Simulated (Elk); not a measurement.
# Does MnAu4 carry moments in Elk?, part 2 of 2

Aim: find out whether MnAu4 carries moments when they start parallel, and what they gain.

Elk 11.2.3 (patched build); PBE; all-electron APW+lo, Dirac cores, scalar-relativistic bands.

So far. Step 2 (Start 1: ferro +): After 22 cycles the largest moment stands at 3.98 μB.

### 3. Run 2 (no spin polarisation)

This run holds no moments, which gives a state to set the others against.

elk.in

```
tasks
  0

xctype
  20

rgkmax
  7.0

nempty
  8

swidth
  0.001837

epsengy
  1e-05

maxscl
  100

lmaxi
  3

sppath
  './'

avec
  -6.17047858567 6.17047858567 3.78145286432
  6.17047858567 -6.17047858567 3.78145286432
  6.17047858567 6.17047858567 -3.78145286432

atoms
  2
  'Mn.in'
  1
  0.0000000000 0.0000000000 0.0000000000   0.000000 0.000000 0.000000
  'Au.in'
  4
  0.6015449600 0.7953882600 0.3969332300   0.000000 0.000000 0.000000
  0.7953882600 0.3984550400 0.1938433000   0.000000 0.000000 0.000000
  0.2046117400 0.6015449600 0.8061567000   0.000000 0.000000 0.000000
  0.3984550400 0.2046117400 0.6030667700   0.000000 0.000000 0.000000

ngridk
  10 10 10
```

Command:

```console
$ OMP_NUM_THREADS=4 elk
```

Numbers of over 12 decimals in the logs are rounded to 6 here.

What it wrote:

```text
Warning(gndstate): core states of species 2 leak from the muffin-tin :   0.2006172571E-03

--- INFO.OUT ---
┌─────────────────────────┐
│ Elk code version 11.2.3 │
└─────────────────────────┘

All units are atomic (Hartree, Bohr, etc.)

┌─────────────────────────────────────────────────┐
│ Ground-state run starting from atomic densities │
└─────────────────────────────────────────────────┘

Lattice vectors :
  -6.170478586       6.170478586       3.781452864
   6.170478586      -6.170478586       3.781452864
   6.170478586       6.170478586      -3.781452864

Species : 1 (Mn)
 parameters loaded from : Mn.in
 name : manganese
 nuclear charge    :   -25.00000000
 electronic charge :    25.00000000
 atomic mass :    100145.9370
 muffin-tin radius :    2.400000000
 number of radial points in muffin-tin :    993
 inner part over the whole radius :   0.9953723401E-02
 number on inner part of muffin-tin    :    700
 approximate nuclear radius :   0.7074591925E-04
 number of mesh points to nuclear radius :    330
 atomic positions (lattice), magnetic fields (Cartesian) :
  1 :   0.00000000  0.00000000  0.00000000    0.00000000  0.00000000  0.00000000

Species : 2 (Au)
 parameters loaded from : Au.in
 name : gold
 nuclear charge    :   -79.00000000
 electronic charge :    79.00000000
 atomic mass :    359048.0562
 muffin-tin radius :    2.666673100
 number of radial points in muffin-tin :   1393
 inner part over the whole radius :   0.9949535522E-02
 number on inner part of muffin-tin    :    999
 approximate nuclear radius :   0.1033733540E-03
 number of mesh points to nuclear radius :    525
 atomic positions (lattice), magnetic fields (Cartesian) :
  1 :  -0.39845504 -0.20461174  0.39693323    0.00000000  0.00000000  0.00000000
  2 :  -0.20461174  0.39845504  0.19384330    0.00000000  0.00000000  0.00000000
  3 :   0.20461174 -0.39845504 -0.19384330    0.00000000  0.00000000  0.00000000
  4 :   0.39845504  0.20461174 -0.39693323    0.00000000  0.00000000  0.00000000

Total number of atoms per unit cell :    5
Total muffin-tin volume :    375.6356295
 ratio of muffin-tin to unit cell volume :   0.6522444576

Spin treatment :
 spin-unpolarised

Number of Bravais lattice symmetries :   16
Number of crystal symmetries         :    8
Crystal has inversion symmetry
Real symmetric eigensolver will be used

k-point grid :     10    10    10
k-point offset :    0.000000000       0.000000000       0.000000000
k-point set is reduced with full crystal symmetry group
Total number of k-points :      144

Muffin-tin radius times maximum |G+k| :    7.000000000
 using average radius
Maximum |G+k| for APW functions       :    2.678566153
Maximum (1/2)|G+k|²                   :    3.587358318
Maximum |G| for potential and density :    12.00000000
Constant for pseudocharge density :    8
 order of it for each species :   15  15
 order of it for pair densities of each species (exact exchange by exxq0 0: 15) :    7  10
Radial integration step length :    1

G-vector grid sizes :     40    40    40
Number of G-vectors :    16819

Maximum angular momentum used for
 APW functions            :    8
 outer part of muffin-tin :    6
 inner part of muffin-tin :    3

Number of empty states         :     40
Total number of valence states :    110
Total number of core states    :    202

Third-order local-orbitals added for an l without core states : T
Total number of local-orbitals :    175

Exchange-correlation functional :     20     0     0
 Perdew-Burke-Ernzerhof, Phys. Rev. Lett. 77, 3865 (1996)
 gradient requirement :    1
 generalised gradient approximation (GGA)

Smearing type :    3
 Fermi-Dirac
Smearing width :   0.1837000000E-02
Effective electronic temperature (K) :    580.0787206

Mixing type :    3
 Broyden mixing, J. Phys. A: Math. Gen. 17, L317 (1984)

Kohn-Sham potential initialised from atomic data

┌──────────────────────────────┐
│ Self-consistent loop started │
└──────────────────────────────┘

┌─────────────────┐
│ Loop number : 1 │
└─────────────────┘

Energies :
 Fermi                       :     0.110477
 sum of occupied eigenvalues :     -47573.228120498
 electron kinetic            :      88689.785822537
 core electron kinetic       :      85070.202675250
 Coulomb                     :     -164523.22810651
 Coulomb potential           :     -134382.33174323
 nuclear-nuclear             :     -7239.6666776736
 electron-nuclear            :     -180366.15831046
 Hartree                     :      23082.596881627
 Madelung                    :     -97332.062234890
 xc potential                :     -1880.6821997997
 exchange                    :     -1492.5147981699
 correlation                 :     -20.597961229552
 electron entropic           :    -0.31577250959354E-02
 total energy                :     -77346.558201095

Density of states at Fermi energy :    286.4288522
 (states/Hartree/unit cell)

Estimated indirect band gap :   0.1033672445E-03
 from k-point 46 to k-point 54
Estimated direct band gap   :   0.3424297313E-03
 at k-point 83

Charges :
 core                        :    202.0000000
 valence                     :    139.0000000
 interstitial                :    6.208828566
 muffin-tins (core leakage)
  species : 1 (Mn)
   atom 1                    :    26.93285860     ( -0.2246775388E-06)
  species : 2 (Au)
   atom 1                    :    76.96457821     (  0.2220388454E-03)
   atom 2                    :    76.96457821     (  0.2220388454E-03)
   atom 3                    :    76.96457821     (  0.2220388454E-03)
   atom 4                    :    76.96457821     (  0.2220388454E-03)
 total in muffin-tins        :    334.7911714
 total calculated charge     :    340.9967617
 total charge                :    341.0000000
 error                       :   0.3238310978E-02

[... earlier loops left out ...]

┌──────────────────┐
│ Loop number : 21 │
└──────────────────┘

Energies :
 Fermi                       :     0.288550
 sum of occupied eigenvalues :     -47545.326245250
 electron kinetic            :      88724.171562703
 core electron kinetic       :      85070.842404861
 Coulomb                     :     -164560.11469704
 Coulomb potential           :     -134288.30003336
 nuclear-nuclear             :     -7239.6666776736
 electron-nuclear            :     -180536.47600390
 Hartree                     :      23216.027984534
 Madelung                    :     -97415.964680362
 xc potential                :     -1981.1977745956
 exchange                    :     -1493.6569380172
 correlation                 :     -20.611319035009
 electron entropic           :    -0.38045242579446E-02
 total energy                :     -77350.215195914

Density of states at Fermi energy :    352.0457063
 (states/Hartree/unit cell)

Estimated indirect band gap :   0.6210932184E-04
 from k-point 86 to k-point 54
Estimated direct band gap   :   0.8445735045E-03
 at k-point 107

Charges :
 core                        :    202.0000000
 valence                     :    139.0000000
 interstitial                :    5.640810496
 muffin-tins (core leakage)
  species : 1 (Mn)
   atom 1                    :    23.62726767     ( -0.2246773434E-06)
  species : 2 (Au)
   atom 1                    :    77.93298046     (  0.2006172571E-03)
   atom 2                    :    77.93298046     (  0.2006172571E-03)
   atom 3                    :    77.93298046     (  0.2006172571E-03)
   atom 4                    :    77.93298046     (  0.2006172571E-03)
 total in muffin-tins        :    335.3591895
 total calculated charge     :    340.9968778
 total charge                :    341.0000000
 error                       :   0.3122150335E-02

┌──────────────────────────────┐
│ Self-consistent loop stopped │
└──────────────────────────────┘

Warning : core states of species 2 leak from the muffin-tin :   0.2006172571E-03

Wrote STATE.OUT
```

Wall time 4.2 min (4 threads of Arm Neoverse V1, shared host); peak memory 0.38 GiB; 16 min of CPU time.

Read from the output:

* density of states at the Fermi level: 12.94 states/eV/cell
* final state: non-magnetic (no spin polarisation)

It lies 2123 meV a seeded atom over the first start.

### 4. The states side by side

These are free energies at a smearing of 0.05 eV, so its entropy term is in the differences. They are divided by the number of seeded atoms, so that cells of unlike size compare.

Orders:

```csv
start,final state,typed order kept,energy over the lowest (meV a seeded atom),largest sphere moment (μB),net moment (μB a primitive cell),DOS at the Fermi level (states/eV a primitive cell),mesh matched,CPU time (s)
ferro +,ferromagnetic,yes,0,3.984,4.157,1.56,yes,8621
no spin polarisation,non-magnetic,-,2123,0,0,12.94,yes,984.7
```

### 5. Results

```json
{"lower run": "with moments", "largest site moment": "3.98 μB", "energy gained by spin polarisation": "2123 meV a seeded atom"}
```

In words: The crystal holds moments, up to 3.98 μB, and gains 2123 meV a seeded atom by them. No antiferromagnetic order was tried, so the session says nothing on how the moments order.

[Logs and program files are shortened in this print: banners, set-up blocks, solver, clock and traceback lines can be left out without a mark of their own.]

[Logs are printed without paths, hosts, clocks, repeated set-up lines and the standing remarks that a program may print on its own settings, such as how far it seeks lower states.]

[Hosts, paths, dates, database ids (printed as entryN), source tags and the programs' standing remarks are cut or masked in the printed files.]

[Where a cell is said to come from a database of computed structures, the database is the Materials Project.]
